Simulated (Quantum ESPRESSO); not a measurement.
# Li2O: optical spectrum from first principles

Aim: the dielectric function of Li2O, and the optical constants that follow from it.

Method: DFT, PBE, plane waves with norm-conserving potentials (PseudoDojo), scalar-relativistic, independent-particle optical response without local fields and without the non-local commutator, in Quantum ESPRESSO 7.5.

### Step 1. Set-up

It takes space group Fm-3m (No. 225, cubic). The conventional cell has a = 4.610 Å, b = 4.610 Å, c = 4.610 Å, α = 90.00°, β = 90.00°, γ = 90.00°. O has 8 Li at 2.00 Å nearest. Nearest to Li lie 4 O at 2.00 Å. Farther neighbours and most contacts between anions are not listed.

### Step 2. Ground state

First the ground state: is it a metal or has it a gap?

This step: DFT, PBE, plane waves with norm-conserving potentials (PseudoDojo), scalar-relativistic, ground state (Quantum ESPRESSO 7.5).

scf.in

```
&control
  calculation = 'scf'
  prefix = 'x'
  outdir = './tmp'
  pseudo_dir = './'
  verbosity = 'high'
/
&system
  ibrav = 0
  nat = 3
  ntyp = 2
  ecutwfc = 90
  occupations = 'smearing'
  smearing = 'fd'
  degauss = 0.003675
  nbnd = 10
/
&electrons
  conv_thr = 1e-09
  electron_maxstep = 100
/
ATOMIC_SPECIES
  O 1.0 O.upf
  Li 1.0 Li.upf
CELL_PARAMETERS angstrom
  0.000000000000 2.305000000000 2.305000000000
  2.305000000000 0.000000000000 2.305000000000
  2.305000000000 2.305000000000 0.000000000000
ATOMIC_POSITIONS crystal
  O 0.000000000000 0.000000000000 0.000000000000
  Li 0.750000000000 0.750000000000 0.750000000000
  Li 0.250000000000 0.250000000000 0.250000000000
K_POINTS automatic
  8 8 8 0 0 0
```

Run with:

```console
$ mpirun -n 4 pw.x -nk 4 -in scf.in
```

Log:

```text
for quantum simulation of materials; please cite

     using ibrav=0 with symmetry is DISCOURAGED, use correct ibrav instead

     G-vector sticks info
     --------------------
     sticks:   dense  smooth     PW     G-vecs:    dense   smooth      PW
     Sum         955     955    283                19195    19195    3143

     Using Slab Decomposition

     bravais-lattice index     =            0
     lattice parameter (alat)  =       6.1601  a.u.
     unit-cell volume          =     165.2873 (a.u.)^3
     number of atoms/cell      =            3
     number of atomic types    =            2
     number of electrons       =        12.00
     number of Kohn-Sham states=           10
     kinetic-energy cutoff     =      90.0000  Ry
     charge density cutoff     =     360.0000  Ry
     scf convergence threshold =      1.0E-09
     mixing beta               =       0.7000
     number of iterations used =            8  plain     mixing
     Exchange-correlation= PBE
                           (   1   4   3   4   0   0   0)

     celldm(1)=   6.160058  celldm(2)=   0.000000  celldm(3)=   0.000000
     celldm(4)=   0.000000  celldm(5)=   0.000000  celldm(6)=   0.000000

     crystal axes: (cart. coord. in units of alat)
               a(1) = (   0.000000   0.707107   0.707107 )
               a(2) = (   0.707107   0.000000   0.707107 )
               a(3) = (   0.707107   0.707107   0.000000 )

     reciprocal axes: (cart. coord. in units 2 pi/alat)
               b(1) = ( -0.707107  0.707107  0.707107 )
               b(2) = (  0.707107 -0.707107  0.707107 )
               b(3) = (  0.707107  0.707107 -0.707107 )

     ./O.upf
     Pseudo is Norm-conserving + core correction, Zval =  6.0
     Generated using ONCVPSP code by D. R. Hamann
     Using radial grid of  936 points,  5 beta functions with:
                l(1) =   0
                l(2) =   0
                l(3) =   1
                l(4) =   1
                l(5) =   2

     ./Li.upf
     Pseudo is Norm-conserving, Zval =  3.0
     Generated using ONCVPSP code by D. R. Hamann
     Using radial grid of 1944 points,  4 beta functions with:
                l(1) =   0
                l(2) =   0
                l(3) =   1
                l(4) =   1

     atomic species   valence    mass     pseudopotential
     O                 6.00     1.00000     O ( 1.00)
     Li                3.00     1.00000     Li( 1.00)

     48 Sym. Ops., with inversion, found

                                    s                        frac. trans.

     [... symmetry matrices left out ...]
   Cartesian axes

     site n.     atom                  positions (alat units)
         1        O      tau(   1) = (   0.0000000   0.0000000   0.0000000  )
         2        Li     tau(   2) = (   1.0606602   1.0606602   1.0606602  )
         3        Li     tau(   3) = (   0.3535534   0.3535534   0.3535534  )

   Crystallographic axes

     site n.     atom                  positions (cryst. coord.)
         1        O      tau(   1) = (  0.0000000  0.0000000  0.0000000  )
         2        Li     tau(   2) = (  0.7500000  0.7500000  0.7500000  )
         3        Li     tau(   3) = (  0.2500000  0.2500000  0.2500000  )

     number of k points=    29  Fermi-Dirac smearing, width (Ry)=  0.0037
                       cart. coord. in units 2pi/alat
        k(    1) = (   0.0000000   0.0000000   0.0000000), wk =   0.0039062
        k(    2) = (   0.0883883   0.0883883  -0.0883883), wk =   0.0312500
        k(    3) = (   0.1767767   0.1767767  -0.1767767), wk =   0.0312500
        k(    4) = (   0.2651650   0.2651650  -0.2651650), wk =   0.0312500
        k(    5) = (  -0.3535534  -0.3535534   0.3535534), wk =   0.0156250
        k(    6) = (   0.1767767   0.0000000   0.0000000), wk =   0.0234375
        k(    7) = (   0.2651650   0.0883883  -0.0883883), wk =   0.0937500
        k(    8) = (   0.3535534   0.1767767  -0.1767767), wk =   0.0937500
        k(    9) = (  -0.2651650  -0.4419417   0.4419417), wk =   0.0937500
        k(   10) = (  -0.1767767  -0.3535534   0.3535534), wk =   0.0937500
        k(   11) = (  -0.0883883  -0.2651650   0.2651650), wk =   0.0937500
        k(   12) = (   0.0000000  -0.1767767   0.1767767), wk =   0.0468750
        k(   13) = (   0.3535534   0.0000000   0.0000000), wk =   0.0234375
        k(   14) = (   0.4419417   0.0883883  -0.0883883), wk =   0.0937500
        k(   15) = (  -0.1767767  -0.5303301   0.5303301), wk =   0.0937500
        k(   16) = (  -0.0883883  -0.4419417   0.4419417), wk =   0.0937500
[...]
cryst. coord.
[...]
k(   22) = (   0.1250000   0.2500000   0.3750000), wk =   0.0937500
        k(   23) = (   0.1250000   0.2500000  -0.5000000), wk =   0.1875000
        k(   24) = (   0.1250000   0.2500000  -0.3750000), wk =   0.0937500
        k(   25) = (   0.1250000   0.3750000  -0.5000000), wk =   0.0937500
        k(   26) = (   0.1250000   0.3750000  -0.3750000), wk =   0.1875000
        k(   27) = (   0.1250000   0.3750000  -0.2500000), wk =   0.0937500
        k(   28) = (   0.1250000  -0.5000000  -0.3750000), wk =   0.0468750
        k(   29) = (   0.2500000  -0.5000000  -0.2500000), wk =   0.0234375

     Dense  grid:    19195 G-vectors     FFT dimensions: (  40,  40,  40)

     Initial potential from superposition of free atoms

     starting charge      11.9909, renormalised to      12.0000
     Starting wfcs are    8 randomized atomic wfcs +    2 random wfcs

     Self-consistent Calculation

     iteration #  1     ecut=    90.00 Ry     beta= 0.70
     Davidson diagonalization with overlap

            48 MiB given to the printing process from OS
            18 MiB allocation reported by mallinfo(arena+hblkhd)
------------------
     ethr =  1.00E-02,  avg # of iterations =  4.9

     total energy              =     -61.93753807 Ry
     estimated scf accuracy    <       0.44992680 Ry

     iteration #  2     ecut=    90.00 Ry     beta= 0.70
     Davidson diagonalization with overlap

            58 MiB given to the printing process from OS
            24 MiB allocation reported by mallinfo(arena+hblkhd)
------------------
     ethr =  3.75E-03,  avg # of iterations =  2.0

     total energy              =     -62.02240120 Ry
     estimated scf accuracy    <       0.60729384 Ry

     iteration #  3     ecut=    90.00 Ry     beta= 0.70
     Davidson diagonalization with overlap

            58 MiB given to the printing process from OS
            24 MiB allocation reported by mallinfo(arena+hblkhd)
------------------
     ethr =  3.75E-03,  avg # of iterations =  2.0

     total energy              =     -62.13842343 Ry
     estimated scf accuracy    <       0.00344860 Ry

     iteration #  4     ecut=    90.00 Ry     beta= 0.70
     Davidson diagonalization with overlap

            59 MiB given to the printing process from OS
            25 MiB allocation reported by mallinfo(arena+hblkhd)
------------------
     ethr =  2.87E-05,  avg # of iterations =  2.7

     total energy              =     -62.13904429 Ry
     estimated scf accuracy    <       0.00028708 Ry

     iteration #  5     ecut=    90.00 Ry     beta= 0.70
     Davidson diagonalization with overlap

            59 MiB given to the printing process from OS
            25 MiB allocation reported by mallinfo(arena+hblkhd)
------------------
     ethr =  2.39E-06,  avg # of iterations =  1.9

     total energy              =     -62.13904186 Ry
     estimated scf accuracy    <       0.00002448 Ry

     iteration #  6     ecut=    90.00 Ry     beta= 0.70
     Davidson diagonalization with overlap

            60 MiB given to the printing process from OS
            26 MiB allocation reported by mallinfo(arena+hblkhd)
------------------
     ethr =  2.04E-07,  avg # of iterations =  2.0

     total energy              =     -62.13904588 Ry
     estimated scf accuracy    <       0.00000252 Ry

     iteration #  7     ecut=    90.00 Ry     beta= 0.70
     Davidson diagonalization with overlap

            61 MiB given to the printing process from OS
            26 MiB allocation reported by mallinfo(arena+hblkhd)
------------------
     ethr =  2.10E-08,  avg # of iterations =  1.0

     total energy              =     -62.13904611 Ry
     estimated scf accuracy    <       0.00000011 Ry

     iteration #  8     ecut=    90.00 Ry     beta= 0.70
     Davidson diagonalization with overlap

            61 MiB given to the printing process from OS
            27 MiB allocation reported by mallinfo(arena+hblkhd)
------------------
     ethr =  9.02E-10,  avg # of iterations =  2.0

     total energy              =     -62.13904614 Ry
     estimated scf accuracy    <          3.5E-09 Ry

     iteration #  9     ecut=    90.00 Ry     beta= 0.70
     Davidson diagonalization with overlap

            62 MiB given to the printing process from OS
            28 MiB allocation reported by mallinfo(arena+hblkhd)
------------------
     ethr =  2.90E-11,  avg # of iterations =  1.4

     End of self-consistent calculation

          k = 0.0000 0.0000 0.0000 (  2421 PWs)   bands (ev):

   -40.0915 -39.7556 -12.5583   2.8420   2.8420   2.8420   8.1682  14.8413
    14.8413  14.8413

     occupation numbers
     1.0000   1.0000   1.0000   1.0000   1.0000   1.0000   0.0000   0.0000
     0.0000   0.0000

          k = 0.0884 0.0884-0.0884 (  2370 PWs)   bands (ev):

   -40.0767 -39.7666 -12.5287   2.3321   2.7699   2.7699   8.5838  14.8580
    15.0573  15.0573

     occupation numbers
     1.0000   1.0000   1.0000   1.0000   1.0000   1.0000   0.0000   0.0000
     0.0000   0.0000

          k = 0.1768 0.1768-0.1768 (  2385 PWs)   bands (ev):

   -40.0355 -39.7985 -12.4534   1.2909   2.6061   2.6061   9.5807  14.6305
    15.3176  15.3176

     occupation numbers
     1.0000   1.0000   1.0000   1.0000   1.0000   1.0000   0.0000   0.0000
     0.0000   0.0000

          k = 0.2652 0.2652-0.2652 (  2400 PWs)   bands (ev):

   -39.9763 -39.8483 -12.3723   0.4072   2.4549   2.4549  10.8932  13.8009
    15.1358  15.1358

     occupation numbers
     1.0000   1.0000   1.0000   1.0000   1.0000   1.0000   0.0000   0.0000
     0.0000   0.0000

          k =-0.3536-0.3536 0.3536 (  2392 PWs)   bands (ev):

   -39.9109 -39.9098 -12.3367   0.0713   2.3956   2.3956  12.0946  12.7309
    14.9712  14.9712

     occupation numbers
     1.0000   1.0000   1.0000   1.0000   1.0000   1.0000   0.0000   0.0000
     0.0000   0.0000

     [... further k points left out ...]

     the Fermi energy is     5.2894 ev

!    total energy              =     -62.13904614 Ry
     estimated scf accuracy    <          6.1E-10 Ry
     smearing contrib. (-TS)   =       0.00000000 Ry
     internal energy E=F+TS    =     -62.13904614 Ry

     The total energy is F=E-TS. E is the sum of the following terms:
     one-electron contribution =     -24.48199167 Ry
     hartree contribution      =      14.99767213 Ry
     xc contribution           =     -15.35552353 Ry
     ewald contribution        =     -37.29920307 Ry

     convergence has been achieved in   9 iterations

     XML data file, charge density, pseudopotentials, collected wavefunctions

                                        0.00s GPU  (     247 calls)

=------------------------------------------------------------------------------=
   JOB DONE.
=------------------------------------------------------------------------------=
```

The job ended after 3.8 s (4 MPI ranks of Arm Neoverse V1, shared host; peak memory 0.06 GiB).

This step gave:

- total energy: -62.14 Ry
- gap on the k-mesh: 5.019 eV
- direct gap on the mesh: 5.326 eV

There is a gap, 5.02 eV on this mesh (points off the mesh can give less), so no carriers' term is needed.

(Continued in part 2 of 3.)

[Machine, clock, banner and «Message from routine» lines are left out of the logs.]

[Logs are printed without paths, hosts, clocks, repeated set-up lines and the standing remarks that a program may print on its own settings, such as how far it seeks lower states.]

[Hosts, paths, dates, database ids (printed as entryN), source tags and the programs' standing remarks are cut or masked in the printed files.]
